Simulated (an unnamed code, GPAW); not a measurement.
# TiSe2: what the settings do to the optical spectrum, part 2 of 2

Aim: to see which settings the spectrum of TiSe2 depends on, and what each costs. The cell is first relaxed with the unnamed code.

GPAW 26.7.0; DFT, LDA, plane-wave PAW (GPAW data sets), scalar-relativistic, RPA, optical limit.

So far. Step 3 (Ground state): There are states at the Fermi level within the smearing, so the occupations stay smeared and the carriers get a Drude term. Step 6 (Carrier damping, 0.01 eV): The strongest peak stays at 3.89 eV.

### Step 7. Local-field cutoff, 15 eV (continued)

The runs together. Table of Im polarisability per area by photon energy; read off at these points:

```
photon energy (eV)  base run (Å)  local-field cutoff, 15 eV (Å)
               1.0       0.00112                        0.00117
               2.0       0.00426                        0.00510
               3.0       0.00761                        0.00832
               4.0        0.0115                         0.0120
               5.0        0.0124                         0.0124
               6.0        0.0337                         0.0335
               7.0        0.0577                         0.0561
               8.0        0.0838                         0.0790
               9.0        0.0788                         0.0735
              10.0         0.115                          0.111
              11.0         0.147                          0.133
              12.0         0.225                          0.183
              12.3         0.231                          0.189
              13.0         0.216                          0.177
              14.0         0.174                          0.153
              15.0         0.222                          0.203
              16.0         0.305                          0.268
              17.0         0.432                          0.404
```

### Step 8. Broadening, 0.02 eV

The broadening is typed; it stands in for lifetimes and for the finite mesh, and it sets peak heights.

df.py

```python
from gpaw.response.df import DielectricFunction

df = DielectricFunction('full.gpw', frequencies={'type': 'nonlinear', 'domega0': 0.03, 'omega2': 8},
                        ecut=30,
                        eta=0.02,
                        nbands=47,
                        truncation='2D',
                        rate=0.1,
                        txt='df.txt')
for direction in ['x']:
    df.get_polarizability(xc='RPA', direction=direction, filename=f'df_{direction}.csv')
```

The run is started by

```bash
$ OMP_NUM_THREADS=1 python df.py
```

Numbers of over 12 decimals in the logs are rounded to 6 here.

The program printed:

```text
Using integrator: PointIntegrator
NonLinearFrequencyDescriptor(from 0.000 to 77.986 eV, 517 points)
Nonperiodic BCs:  [False False  True]
Using integrator: PointIntegrator
NonLinearFrequencyDescriptor(from 0.000 to 77.986 eV, 517 points)
Nonperiodic BCs:  [False False  True]
Using integrator: PointIntegrator

Calculating chi0 body with:
    Ground state adapter containing:
    Number of spins: 1
    Number of kpoints: 576
    Number of irreducible kpoints: 157
    Number of completely occupied states: 10
    Number of partially occupied states: 13

[...]
Integral kind: spectral function wings

Calculating drude chi0 with:
    Number of frequency points:517
    Plasma frequency decay rate: 0.1 eV

    Ground state adapter containing:
    Number of spins: 1
    Number of kpoints: 576
    Number of irreducible kpoints: 157
    Number of completely occupied states: 10
    Number of partially occupied states: 13

Symmetries of q_c:
    Direct symmetries (Uq -> q): 2
    Indirect symmetries (TUq -> q): 2
In total 4 allowed symmetries.

157 groups of equivalent kpoints. 72.743056% reduction.

Integral kind: intraband
Plasma frequency:
[[1.69+0.j 0.  +0.j 0.  +0.j]
 [0.  +0.j 1.69-0.j 0.  -0.j]
 [0.  +0.j 0.  -0.j 0.  -0.j]]
```

The sum runs over mesh points 0.09 Å⁻¹ apart with no interpolation, so peaks are partly noise of the mesh, and the Drude plasma energy, a sum over the Fermi surface, isn't converged.

The absorbance of the free sheet has structure finer than the step of the table below, so its rows give means over 0.5 eV, whole bins alone (the curve runs from 0.305 to 17.3 eV). Peaks (eV: height): base run 1.14: 10.2, 3.89: 12.2, 9.82: 10.9; broadening, 0.02 eV 0.85: 13.8, 1.04: 18.5, 1.25: 19.0, 3.85: 19.7, 4.11: 16.1, 4.75: 15.4, 9.75: 14.0.

The runs together. The absorbance of the free sheet by photon energy; means over each step:

```
photon energy (eV)  base run (%)  broadening, 0.02 eV (%)
               1.0          8.75                     13.0
               1.5          6.62                     4.97
               2.0          4.33                     3.50
               2.5          5.41                     5.79
               3.0          6.07                     4.99
               3.5          8.85                     8.88
               4.0          11.6                     13.8
               4.5          10.5                     10.2
               5.0          10.8                     11.9
               5.5          8.77                     8.81
               6.0          6.49                     5.70
               6.5          5.08                     4.35
               7.0          4.80                     4.02
               7.5          5.73                     5.07
               8.0          8.39                     9.41
               8.5          8.68                     8.30
               9.0          9.30                     9.54
               9.5          10.2                     10.5
              10.0          10.7                     11.4
              10.5          9.34                     9.71
              11.0          7.70                     7.27
              11.5          7.17                     7.17
              12.0          6.52                     5.98
              12.5          6.81                     7.04
              13.0          6.36                     6.22
              13.5          5.91                     5.57
              14.0          6.16                     6.23
              14.5          6.11                     6.27
              15.0          5.64                     5.55
              15.5          5.46                     5.57
              16.0          4.71                     4.48
              16.5          4.39                     4.05
              17.0          4.84                     5.04
```

### Step 9. Summary of results

```
strongest absorbance peak : 3.89 eV
peak absorbance           : 12.2 %
```

What this shows: In the base run the highest peak of the absorbance, the carriers’ rise at the lowest energies apart, is 12.2 % of normally incident light, at 3.89 eV (E ∥ x, up to 17 eV). The carriers' damping of 0.1 eV is typed, not computed; it shapes the response at the lowest energies. The run has no spin polarisation; magnetic order or correlation, untested here, could change the spectrum. The sum runs over mesh points, so small or evenly spaced maxima can still be ripples of the mesh. The curves end at 17 eV, about where the summed bands run out. GPAW gives the polarisability directly, with the Coulomb interaction cut off across the sheet. In this version of GPAW the matrix elements of the optical limit are incomplete, which can lower ε − 1 by up to a tenth where first-row anions or d states rule, and shift it by more in d metals. GPAW's carrier term has the form −ωp²/(ω + i·rate)², which damps like twice the rate and fails at low energy, so the curves leave the lowest energies out.

[Machine, clock and banner lines and Python warnings are left out of the logs.]

[Logs are printed without paths, hosts, clocks, repeated set-up lines and the standing remarks that a program may print on its own settings, such as how far it seeks lower states.]

[Hosts, paths, dates, database ids (printed as entryN), source tags and the programs' standing remarks are cut or masked in the printed files.]
